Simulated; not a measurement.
## The complex Ba_Ca-F_O in CaO (Fm-3m) at charge 0

Wanted: the geometry of Ba_Ca-F_O at charge 0 in CaO (Fm-3m), and the states that it brings. We take a cell of 54 host atoms with 1 Ca and 1 O taken out and 1 Ba and 1 F put in.

Program: an electronic-structure code. Level of theory: plane-wave PAW DFT, r2SCAN; relaxation and single points of a defect supercell. Results are calculated unless marked as measured.

### Step 1. Starting point

The cell holds 54 atoms: 26 Ca, 26 O, 1 F and 1 Ba. Cell: a = 10.173 Å, b = 10.173 Å, c = 10.173 Å, α = 60.0°, β = 60.0°, γ = 60.0°. It derives from CaO (space group Fm-3m). Nearest the centre at fractional (0.583, 0.583, 0.417): Ba51 at 1.20 Å, F28 at 1.20 Å, O44 at 2.68 Å, O32 at 2.68 Å, O34 at 2.68 Å, O46 at 2.68 Å, Ca35 at 2.68 Å, Ca47 at 2.68 Å.

Coordinates:

```xyz
54
Lattice="0.0000 7.1931 7.1931 7.1931 0.0000 7.1931 7.1931 7.1931 0.0000" Properties=species:S:1:pos:R:3 pbc="T T T"
Ca    0.0000    0.0000    0.0000
O     2.3977    2.3977    2.3977
Ca    2.3977    2.3977    0.0000
O     4.7954    4.7954    2.3977
Ca    4.7954    4.7954    0.0000
O     7.1931    7.1931    2.3977
Ca    2.3977    0.0000    2.3977
O     4.7954    2.3977    4.7954
Ca    4.7954    2.3977    2.3977
O     7.1931    4.7954    4.7954
Ca    7.1931    4.7954    2.3977
O     9.5908    7.1931    4.7954
Ca    4.7954    0.0000    4.7954
O     7.1931    2.3977    7.1931
Ca    7.1931    2.3977    4.7954
O     9.5908    4.7954    7.1931
Ca    9.5908    4.7954    4.7954
O    11.9885    7.1931    7.1931
Ca    0.0000    2.3977    2.3977
O     2.3977    4.7954    4.7954
Ca    2.3977    4.7954    2.3977
O     4.7954    7.1931    4.7954
Ca    4.7954    7.1931    2.3977
O     7.1931    9.5908    4.7954
Ca    2.3977    2.3977    4.7954
O     4.7954    4.7954    7.1931
Ca    4.7954    4.7954    4.7954
F     7.1931    7.1931    7.1931
Ca    7.1931    7.1931    4.7954
O     9.5908    9.5908    7.1931
Ca    4.7954    2.3977    7.1931
O     7.1931    4.7954    9.5908
Ca    7.1931    4.7954    7.1931
O     9.5908    7.1931    9.5908
Ca    9.5908    7.1931    7.1931
O    11.9885    9.5908    9.5908
Ca    0.0000    4.7954    4.7954
O     2.3977    7.1931    7.1931
Ca    2.3977    7.1931    4.7954
O     4.7954    9.5908    7.1931
Ca    4.7954    9.5908    4.7954
O     7.1931   11.9885    7.1931
Ca    2.3977    4.7954    7.1931
O     4.7954    7.1931    9.5908
Ca    4.7954    7.1931    7.1931
O     7.1931    9.5908    9.5908
Ca    7.1931    9.5908    7.1931
O     9.5908   11.9885    9.5908
Ca    4.7954    4.7954    9.5908
O     7.1931    7.1931   11.9885
Ba    7.1931    7.1931    9.5908
O     9.5908    9.5908   11.9885
Ca    9.5908    9.5908    9.5908
O    11.9885   11.9885   11.9885
```

Known beforehand: the electronic dielectric constant, 3.85, and the static one, 16.67, computed on the host (DFPT, PBEsol, on the r2SCAN cell), and a cell off the functional's own equilibrium shifts the ionic part.

The cell's shortest repeat is 10.2 Å.

The run is spin-polarised, with the moment locked to 1 μB.

### Step 2. Geometry, r2SCAN

Each atom starts 0.05 Å or so off its site in a random direction: a symmetric start keeps its symmetry, and would miss off-centre moves and Jahn–Teller distortions. Forces are taken at one point at (¼, ¼, ¼). The electron count is odd, so at least one spin is unpaired; this run locks the moment at 1 μB.

q0_M1.relax/input.yaml

```yaml
crystal:
  lattice:
    - [0.0, 2.39769239, 2.39769239]
    - [2.39769239, 0.0, 2.39769239]
    - [2.39769239, 2.39769239, 0.0]
  atoms:
    - { symbol: Ca, position: [0.0, 0.0, 0.0] }
    - { symbol: O, position: [0.5, 0.5, 0.5] }
  supercell: [3, 3, 3]
  defects:
    - { substitution: { at: 50, symbol: Ba } }
    - { substitution: { at: 27, symbol: F } }
basis:
  ecutwfc: 500
  xc_grid: 2
hamiltonian:
  xc: r2scan
  pseudopotentials: { kind: paw, paw: { folder: soft_1 } }
kpoints:
  mp_grid: { grid: [1, 1, 1], shift: [0.25, 0.25, 0.25] }
magnetization:
  spin_polarized: true
  initial_magnetization: 1
  spin_locking: { lock_magnetization: hard }
scf:
  occupations: { method: fixed }
  max_iter: 80
output:
  forces: true
  charged_corrections:
    epsilon: 3.85
    static_epsilon: 16.67
    defect_position: [0.583333, 0.583333, 0.416667]
relax:
  f_tol: 0.02
  max_steps: 80
  random_displacement: { amplitude: 0.05, seed: 2160 }
checkpoint:
  write: "../q0_M1.relax.run"
  compress: false
  write_wavefunctions: true
  write_every: 100000
```

Launch:

```sh
$ dft run input.yaml --threads 4 --pin off --max-ram 15073MiB --backend cpu --events-out ev --progress --plain --runs-dir out
```

Numbers of over 12 decimals in the logs are rounded to 6 here.

Log:

```text
[... repeated set-up lines and file paths are left out, and long positions are rounded to six places ...]
Warning: This run holds its total moment fixed (magnetization.spin_locking.lock_magnetization: hard) and mixes its density by anderson or broyden (scf.mixing.algorithm, typed or taken by auto). [...]
Engine: dft, aarch64-unknown-linux-gnu
Pseudopotentials: kind: paw
Pseudopotential: Ca, paw, valence charge 10, recommended cutoff 500 eV (meta_gga), soft_1/Ca.paw
Pseudopotential: O, paw, valence charge 6, recommended cutoff 500 eV (meta_gga), soft_1/O.paw
Pseudopotential: F, paw, valence charge 7, recommended cutoff 500 eV (meta_gga), soft_1/F.paw
Pseudopotential: Ba, paw, valence charge 10, recommended cutoff 500 eV (meta_gga), soft_1/Ba.paw
Functional definition: r2SCAN
  parameter k0 = 0.174
  parameter k1 = 0.065
  parameter a1 = 4.9479
  exchange = r2scan_x(k0 = k0, k1 = k1, a1 = a1)
  correlation = r2scan_c
Crystal: 54 atoms, lattice volume = 744.345 Å³
Basis set: ecut = 500 eV, 18883 PW (Γ), exchange–correlation on 150×150×150 points (8 copies of the dense FFT grid, shifted against one another)
Bands: 271, of which v1, the nominal top of the filled ones, is band 217 counted from 1 (216 counted from 0)
Symmetry: 1 space group operations
k-points: 1
Non-local potential: Ca, projectors of the file, l = 0: 3, l = 1: 2, l = 2: 2
Non-local potential: O, projectors of the file, l = 0: 2, l = 1: 2, l = 2: 1
Non-local potential: F, projectors of the file, l = 0: 2, l = 1: 2, l = 2: 1
Non-local potential: Ba, projectors of the file, l = 0: 3, l = 1: 2, l = 2: 2, l = 3: 2
PAW form: soft (Blöchl's): semilocal exchange-correlation on the pseudo side does not see the compensation charge
PAW frozen core: Ca, regenerated for the run's functional (the file was generated under x = pbe(κ = 0.804, μ = 0.219515), c = pbe(β = 0.066725))
PAW frozen core: O, regenerated for the run's functional (the file was generated under x = pbe(κ = 0.804, μ = 0.219515), c = pbe(β = 0.066725))
PAW frozen core: F, regenerated for the run's functional (the file was generated under x = pbe(κ = 0.804, μ = 0.219515), c = pbe(β = 0.066725))
PAW frozen core: Ba, regenerated for the run's functional (the file was generated under x = pbe(κ = 0.804, μ = 0.219515), c = pbe(β = 0.066725))
PAW one-centre angular grid: Ca, 302 points (default); XC on 160 Gauss nodes
PAW one-centre angular grid: O, 302 points (default); XC on 160 Gauss nodes
PAW one-centre angular grid: F, 302 points (default); XC on 160 Gauss nodes
PAW one-centre angular grid: Ba, 302 points (default); XC on 160 Gauss nodes
Initial density: superposition of atomic densities (chi_scale 0.1, normalization cell, long waves kept (reshape's long-wave potential 0.15 eV rms))
Starting moments: Σ|m| = 1 μB on 54 of 54 sites
Initial wavefunctions: pseudopotential atomic-orbital guess
Functional: x = r2scan, c = r2scan; τ floored in thin density (d = 2e-4 eV/Å³)
SCF iter   1: F=—  HF=-69033.002024 eV  |F-HF|=—  |Δ(HF+E_count)|=         —  Δρ=5.84e-2 (↑5.84e-2 ↓5.79e-2)  dr2=1.03e2  dr2_τ=5.93e-1  dr2_m=1.00e-2  M=1.000 μB ∫|m|=1.017 μB  β_m=1.20  ethr=3.10e-3  ⟨swp⟩=5.0  Hψ=1678  notcnv=0  defer=108
preconditioner: auto → Resta (q_TF=auto, 2.493 Å⁻¹)  ε∞=3.1  [insulator: Δε(μ)=0.320 eV  Ē_g=18.220 eV  n_scr=180 (ndim 8)  ℏωp=26.5 eV  f_vac=0.000  ε∞_Penn≈3.1]
spin=Collinear: Resta preconditioning applied to the charge; magnetization (m = ρ↑ − ρ↓) channel mixes plain (no charge-response kernel on spin).
SCF iter   2: F=—  HF=-69018.574019 eV  |F-HF|=—  |Δ(HF+E_count)|=    1.44e1  Δρ=1.95e-2 (↑1.95e-2 ↓1.95e-2)  dr2=1.39e1  dr2_τ=3.20e-1  dr2_m=9.58e-4  M=1.000 μB ∫|m|=1.058 μB  β_m=1.20  ethr=3.10e-3  ⟨swp⟩=5.5  Hψ=1446  notcnv=0  defer=107  κ⁻¹=1.0e0(r=1)
SCF iter   3: F=—  HF=-69017.633017 eV  |F-HF|=—  |Δ(HF+E_count)|=   9.41e-1  Δρ=1.31e-2 (↑1.30e-2 ↓1.31e-2)  dr2=6.37e0  dr2_τ=5.79e-2  dr2_m=9.27e-4  M=1.000 μB ∫|m|=1.078 μB  β_m=1.20  ethr=3.10e-3  ⟨swp⟩=5.0  Hψ=1062  notcnv=0  defer=104  κ⁻¹=2.4e-2(r=2)
SCF iter   4: F=—  HF=-69018.344479 eV  |F-HF|=—  |Δ(HF+E_count)|=   7.11e-1  Δρ=5.69e-3 (↑5.68e-3 ↓5.69e-3)  dr2=9.91e-1  dr2_τ=1.33e-2  dr2_m=1.41e-3  M=1.000 μB ∫|m|=1.129 μB  β_m=1.20  ethr=1.47e-3  ⟨swp⟩=5.5  Hψ=993  notcnv=0  defer=106  κ⁻¹=5.5e-3(r=3)
SCF iter   5: F=—  HF=-69018.553584 eV  |F-HF|=—  |Δ(HF+E_count)|=   2.09e-1  Δρ=3.06e-3 (↑3.06e-3 ↓3.03e-3)  dr2=2.00e-1  dr2_τ=4.01e-3  dr2_m=2.20e-4  M=1.000 μB ∫|m|=1.124 μB  β_m=1.20  ethr=2.29e-4  ⟨swp⟩=4.5  Hψ=985  notcnv=0  defer=105  κ⁻¹=8.0e-4(r=4)
SCF iter   6: F=—  HF=-69018.580317 eV  |F-HF|=—  |Δ(HF+E_count)|=   2.67e-2  Δρ=1.39e-3 (↑1.38e-3 ↓1.39e-3)  dr2=3.99e-2  dr2_τ=8.52e-4  dr2_m=1.62e-4  M=1.000 μB ∫|m|=1.119 μB  β_m=1.20  ethr=4.62e-5  ⟨swp⟩=4.5  Hψ=631  notcnv=0  defer=105  κ⁻¹=2.7e-4(r=5)
SCF iter   7: F=—  HF=-69018.593010 eV  |F-HF|=—  |Δ(HF+E_count)|=   1.27e-2  Δρ=4.08e-4 (↑3.78e-4 ↓4.08e-4)  dr2=2.78e-3  dr2_τ=9.42e-5  dr2_m=6.91e-5  M=1.000 μB ∫|m|=1.123 μB  β_m=1.20  ethr=9.22e-6  ⟨swp⟩=4.0  Hψ=903  notcnv=0  defer=105  κ⁻¹=2.8e-5(r=6)
SCF iter   8: F=—  HF=-69018.596282 eV  |F-HF|=—  |Δ(HF+E_count)|=   3.27e-3  Δρ=2.38e-4 (↑2.38e-4 ↓2.34e-4)  dr2=9.68e-4  dr2_τ=3.59e-5  dr2_m=1.59e-5  M=1.000 μB ∫|m|=1.120 μB  β_m=1.20  ethr=6.41e-7  ⟨swp⟩=2.5  Hψ=932  notcnv=0  defer=105  κ⁻¹=8.8e-6(r=7)
SCF iter   9: F=—  HF=-69018.596896 eV  |F-HF|=—  |Δ(HF+E_count)|=   6.14e-4  Δρ=1.37e-4 (↑1.37e-4 ↓1.36e-4)  dr2=3.94e-4  dr2_τ=1.06e-5  dr2_m=1.44e-6  M=1.000 μB ∫|m|=1.119 μB  β_m=1.20  ethr=2.24e-7  ⟨swp⟩=2.0  Hψ=928  notcnv=0  defer=105  κ⁻¹=1.3e-6(r=8)
SCF iter  10: F=—  HF=-69018.597108 eV  |F-HF|=—  |Δ(HF+E_count)|=   2.12e-4  Δρ=6.12e-5 (↑5.50e-5 ↓6.12e-5)  dr2=4.84e-5  dr2_τ=1.97e-6  dr2_m=2.42e-6  M=1.000 μB ∫|m|=1.118 μB  β_m=1.20  ethr=9.09e-8  ⟨swp⟩=2.5  Hψ=877  notcnv=0  defer=105  κ⁻¹=6.0e-6(r=8)
SCF iter  11: F=—  HF=-69018.597155 eV  |F-HF|=—  |Δ(HF+E_count)|=   4.73e-5  Δρ=3.61e-5 (↑3.61e-5 ↓2.95e-5)  dr2=2.21e-5  dr2_τ=5.42e-7  dr2_m=1.25e-6  M=1.000 μB ∫|m|=1.118 μB  β_m=1.20  ethr=2.31e-9  ⟨swp⟩=5.0  Hψ=1420  notcnv=0  κ⁻¹=2.7e-6(r=8)
SCF iter  12: F=—  HF=-69018.597163 eV  |F-HF|=—  |Δ(HF+E_count)|=   7.54e-6  Δρ=2.68e-5 (↑2.68e-5 ↓2.09e-5)  dr2=1.27e-5  dr2_τ=2.44e-7  dr2_m=3.81e-7  M=1.000 μB ∫|m|=1.118 μB  β_m=1.20  ethr=5.10e-9  ⟨swp⟩=2.5  Hψ=877  notcnv=0  defer=105  κ⁻¹=2.8e-6(r=8)
[...]
relax step   4: F+E_penalty+E_count = -69020.72478197 eV  Δ(F+E_penalty+E_count) = +1.296e-2 eV  max|allowed force component| = 1.552e-1 eV/Å  Δτ_max = 0.0425 Å  (9 SCF iters, dr2 threshold 6.89e-7 eV, rejected (line search))
SCF iter   1: F=—  HF=-69020.727475 eV  |F-HF|=—  |Δ(HF+E_count)|=         —  Δρ=1.05e-3 (↑1.05e-3 ↓9.54e-4)  dr2=2.78e-2  dr2_τ=4.69e-2  dr2_m=2.32e-4  M=1.000 μB ∫|m|=1.111 μB  β_m=1.20  ethr=6.77e-5  ⟨swp⟩=5.0  Hψ=1143  notcnv=0  defer=104
SCF iter   2: F=—  HF=-69020.745410 eV  |F-HF|=—  |Δ(HF+E_count)|=   1.79e-2  Δρ=6.11e-4 (↑6.11e-4 ↓6.10e-4)  dr2=1.29e-2  dr2_τ=1.52e-4  dr2_m=5.12e-6  M=1.000 μB ∫|m|=1.113 μB  β_m=1.20  ethr=6.41e-6  ⟨swp⟩=2.0  Hψ=1017  notcnv=0  defer=105  κ⁻¹=1.0e0(r=1)
SCF iter   3: F=—  HF=-69020.742397 eV  |F-HF|=—  |Δ(HF+E_count)|=   3.01e-3  Δρ=3.10e-4 (↑2.95e-4 ↓3.10e-4)  dr2=2.58e-3  dr2_τ=4.09e-5  dr2_m=6.93e-6  M=1.000 μB ∫|m|=1.113 μB  β_m=1.20  ethr=2.98e-6  ⟨swp⟩=2.0  Hψ=831  notcnv=0  defer=105  κ⁻¹=8.1e-2(r=2)
SCF iter   4: F=—  HF=-69020.742214 eV  |F-HF|=—  |Δ(HF+E_count)|=   1.82e-4  Δρ=1.17e-4 (↑1.15e-4 ↓1.17e-4)  dr2=2.69e-4  dr2_τ=6.79e-6  dr2_m=1.26e-6  M=1.000 μB ∫|m|=1.113 μB  β_m=1.20  ethr=5.96e-7  ⟨swp⟩=2.0  Hψ=832  notcnv=0  defer=105  κ⁻¹=2.3e-3(r=3)
SCF iter   5: F=—  HF=-69020.742212 eV  |F-HF|=—  |Δ(HF+E_count)|=   2.04e-6  Δρ=6.45e-5 (↑6.45e-5 ↓6.44e-5)  dr2=9.00e-5  dr2_τ=2.04e-6  dr2_m=2.68e-7  M=1.000 μB ∫|m|=1.112 μB  β_m=1.20  ethr=6.21e-8  ⟨swp⟩=2.0  Hψ=829  notcnv=0  defer=94  κ⁻¹=5.2e-4(r=4)
SCF iter   6: F=—  HF=-69020.743680 eV  |F-HF|=—  |Δ(HF+E_count)|=   1.47e-3  Δρ=1.88e-5 (↑1.84e-5 ↓1.88e-5)  dr2=8.71e-6  dr2_τ=1.46e-7  dr2_m=1.14e-7  M=1.000 μB ∫|m|=1.112 μB  β_m=1.20  ethr=2.08e-8  ⟨swp⟩=2.0  Hψ=829  notcnv=0  defer=94  κ⁻¹=5.5e-5(r=5)
SCF iter   7: F=—  HF=-69020.743681 eV  |F-HF|=—  |Δ(HF+E_count)|=   1.41e-6  Δρ=1.28e-5 (↑1.28e-5 ↓1.24e-5)  dr2=3.59e-6  dr2_τ=6.41e-8  dr2_m=1.20e-8  M=1.000 μB ∫|m|=1.113 μB  β_m=1.20  ethr=2.01e-9  ⟨swp⟩=2.0  Hψ=668  notcnv=0  defer=94  κ⁻¹=2.0e-5(r=6)
SCF iter   8: F=—  HF=-69020.743682 eV  |F-HF|=—  |Δ(HF+E_count)|=   4.20e-7  Δρ=4.65e-6 (↑4.53e-6 ↓4.65e-6)  dr2=2.66e-7  dr2_τ=9.96e-9  dr2_m=7.68e-9  M=1.000 μB ∫|m|=1.113 μB  β_m=1.20  ethr=8.29e-10  ⟨swp⟩=2.0  Hψ=829  notcnv=0  defer=94  κ⁻¹=3.6e-6(r=7)
SCF iter   9: F=-69020.743682 eV  HF=-69020.743682 eV  |F-HF|=3.21e-8  |Δ(HF+E_count)|=   8.47e-8  Δρ=2.81e-6 (↑2.81e-6 ↓2.77e-6)  dr2=7.41e-8  dr2_τ=3.27e-9  dr2_m=4.31e-10  M=1.000 μB ∫|m|=1.113 μB  ethr=2.31e-11  ⟨swp⟩=3.5  Hψ=1417  notcnv=0
SCF 5 converged in 9 iterations: F = -69020.743682 eV  dr2 = 7.41e-8
relax step   5: F+E_penalty+E_count = -69020.74368174 eV  Δ(F+E_penalty+E_count) = -5.942e-3 eV  max|allowed force component| = 1.354e-2 eV/Å  Δτ_max = 0.0193 Å  (9 SCF iters, accepted)
NSCF: frozen V_eff on 1 k-points
the band table was solved once a step of the walk had ended and its energy, with any forces and stress, was formed, with the checks that follow a solve (2507 applications of the Hamiltonian). They found nothing against the state; [...]
iter 1 solved again at ethr=1.71e-11 eV; its pass at ethr=3.10e-3 eV (dr2=7.40e-8 eV) is discarded
SCF iter   1: F=—  HF=-69020.743682 eV  |F-HF|=—  |Δ(HF+E_count)|=         —  Δρ=2.81e-6 (↑2.81e-6 ↓2.77e-6)  dr2=7.41e-8  dr2_τ=3.27e-9  dr2_m=4.30e-10  M=1.000 μB ∫|m|=1.113 μB  β_m=1.20  ethr=1.71e-11  ⟨swp⟩=1.0  Hψ=1506  notcnv=0
SCF iter   2: F=-69020.743682 eV  HF=-69020.743682 eV  |F-HF|=2.11e-8  |Δ(HF+E_count)|=   1.83e-8  Δρ=2.03e-6 (↑2.03e-6 ↓2.02e-6)  dr2=4.23e-8  dr2_τ=1.76e-9  dr2_m=2.43e-11  M=1.000 μB ∫|m|=1.113 μB  ethr=1.71e-11  ⟨swp⟩=3.0  Hψ=985  notcnv=0
SCF 6 converged in 2 iterations: F = -69020.743682 eV  dr2 = 4.23e-8
NSCF: frozen V_eff on 1 k-points
the band table was solved once a step of the walk had ended and its energy, with any forces and stress, was formed, with the checks that follow a solve (1775 applications of the Hamiltonian). They found nothing against the state; [...]
SCF converged after 2 iterations
Stability not checked: this state was not tested for a lower state beside it, because the mixer in use, unlike msr1, does not test its closes by its own steps (another_mixer; see scf.mixing.algorithm and scf.lower_state_search)
Magnetization: 1.0000 μB (217.0000 up, 216.0000 down)
Absolute magnetization: 1.1178 μB (∫|ρ↑−ρ↓|, with the PAW one-centre terms)
Spin contamination: 0.0008 ħ² per cell (⟨S²⟩ above its minimum at these occupations)
Per-site moments (μB) at R_I (Å): [(0.010570, 0.939527), (-0.000484765, 0.976302), (0.00953115, 0.983037), [... 51 left out ...]
Free energy (F): -69020.743682 eV
Harris-Foulkes:  -69020.743682 eV  (|F-HF|=2.11e-8)
Internal energy: -69020.743682 eV  (E = F + TS)
E sigma→0 (E₀):  -69020.743682 eV
Fermi energy:    12.062603 (↑ 12.062603, ↓ 7.682878) eV
--- Per-component energies (eV) ---
  E_band       = -2865.306421
  E_kinetic    = 11478.655891
  E_local      = -23809.286413  (includes V_loc(G=0)·N_el)
  E_nonlocal   = 3855.871119
  E_hartree    = 7955.087460
  E_xc         = -5471.601174
  E_vxc        = -7671.625412  (∫ρ·V_xc dr)
  E_paw        = -32365.553652  (= ΣΔE_a)
  E_vpaw       = -3099.254387  (= ΣTr[D̂ρ^β])
  E_aug_tail   = 0.007259  (compensation charges beyond the density's cutoff)
  E_vtau       = 470.150630  (kinetic-family band-sum trace: ∫τ·v_τ [+ j·A + Jᵃ·Aᵃ] dr)
  E_ewald      = -30657.395426
  E_core_change = -6.528746  (= ΣΔE_core)
  E_smearing   = -0.000000  (= −TS)
  E_closure    = -0.000000  (closes the sum)
  Σ components = -69020.743682   (vs F -69020.743682, Δ=0.00e0)
--- Forces (eV/Å), atoms counted from 1 ---
  atom   1  Ca    -0.00082024    -0.00048810     0.00179266
  atom   2  O      0.00060449    -0.00020894     0.00140814
  [... 25 atoms left out ...]
  atom  28  F     -0.00629480    -0.00192141     0.00873073
  [... 3 atoms left out ...]
  atom  32  O     -0.00099905     0.00314592    -0.00017657
  atom  33  Ca     0.00000431    -0.00242016    -0.00781858
  atom  34  O     -0.00897714     0.00150406     0.00477251
  atom  35  Ca     0.01273312     0.00021489    -0.01060550
  [... 8 atoms left out ...]
  atom  44  O      0.00072913    -0.00235800     0.00200465
  atom  45  Ca    -0.00430934    -0.00558875    -0.00804802
  atom  46  O      0.00005776    -0.00540951     0.00449024
  atom  47  Ca     0.00423131     0.00930445    -0.00506224
  [... 3 atoms left out ...]
  atom  51  Ba     0.00463198     0.00348371    -0.00560180
  [... 3 atoms left out ...]
  max |Σ_I F_I| component: 3.62e-2 eV/Å
--- Band table (eV) ---
  k-point 0 ↑: bands = ["-31.4588", "-31.4431", "-31.4264", "-31.4114", [... 263 left out ...] "16.1091", "16.1265", "16.1339", "16.1569"]
  k-point 0 ↓: bands = ["-31.4301", "-31.4139", "-31.4050", "-31.3900", [... 263 left out ...] "16.1511", "16.1582", "16.1645", "16.2007"]
--- Relaxed structure (5 steps of the walk, 4 accepted, 0 SCFs on fresh bases) ---
  F+E_penalty+E_count = -69020.74368174 eV   max|allowed force component| = 1.354e-2 eV/Å
  atoms:
    - { symbol: Ca, position: [0.001180, 3.5768727054570236e-5, -0.001277] }
    - { symbol: O, position: [0.166832, 0.165663, 0.166930] }
    [... 25 atoms left out ...]
    - { symbol: F, position: [0.484494, 0.483567, 0.517561] }
    [... 3 atoms left out ...]
    - { symbol: O, position: [0.488034, 0.844486, 0.156254] }
    - { symbol: Ca, position: [0.327160, 0.672214, 0.325226] }
    - { symbol: O, position: [0.486955, 0.843173, 0.511490] }
    - { symbol: Ca, position: [0.325399, 0.672632, 0.675049] }
    [... 8 atoms left out ...]
    - { symbol: O, position: [0.845596, 0.486885, 0.156347] }
    - { symbol: Ca, position: [0.673401, 0.325984, 0.325277] }
    - { symbol: O, position: [0.844245, 0.485880, 0.511456] }
    - { symbol: Ca, position: [0.673799, 0.324150, 0.675090] }
    [... 3 atoms left out ...]
    - { symbol: Ba, position: [0.667544, 0.666421, 0.332672] }
    [... 3 atoms left out ...]
```

It took 3.5 min on 4 threads of Arm Neoverse V2, shared host; peak memory 3.3 GiB.

Relaxation path:

```csv
step,energy less that of the first step (eV),largest force component (eV/Å)
1,0.0000,3.2863
2,-1.9537,0.4212
3,-2.1406,0.1050
4,-2.1276,0.1552
5,-2.1465,0.0135
```

Relaxation step 4 was tried and not accepted.

The atoms that moved most (Å, from the sites as typed, ahead of the random displacement, the mean shift of all atoms taken out):

```csv
atom,dx,dy,dz,length
F28,0.016,0.015,-0.226,0.227
O34,0.162,-0.011,-0.019,0.163
O46,-0.011,0.161,-0.019,0.162
O32,0.013,-0.161,-0.002,0.162
O44,-0.160,0.014,-0.002,0.161
O50,-0.009,-0.009,0.133,0.133
Ca47,0.003,0.112,-0.011,0.112
Ca35,0.111,0.003,-0.010,0.112
```

The largest force component ends at 0.0135 eV/Å, within the tolerance of 0.02 eV/Å. The energy fell by 2.15 eV, counted from the randomly displaced start.

Neighbours of the ideal centre at the end:

```csv
atom,distance (Å)
Ba51,1.203
F28,1.429
Ca33,2.775
Ca35,2.780
Ca45,2.782
Ca47,2.788
O34,2.809
O46,2.816
O32,2.823
O44,2.830
```

(Continued in part 2 of 2.)

[Logs are printed without paths, hosts, clocks, repeated set-up lines and the standing remarks that a program may print on its own settings, such as how far it seeks lower states.]

[Hosts, paths, dates, database ids (printed as entryN), source tags and the programs' standing remarks are cut or masked in the printed files.]

[A defect's name tells the site on which it was built; relaxed atoms can leave that site.]

[For some hosts the program warned that the k-mesh of the response run may be too coarse for force constants and the static dielectric constant; such warnings are not shown here.]
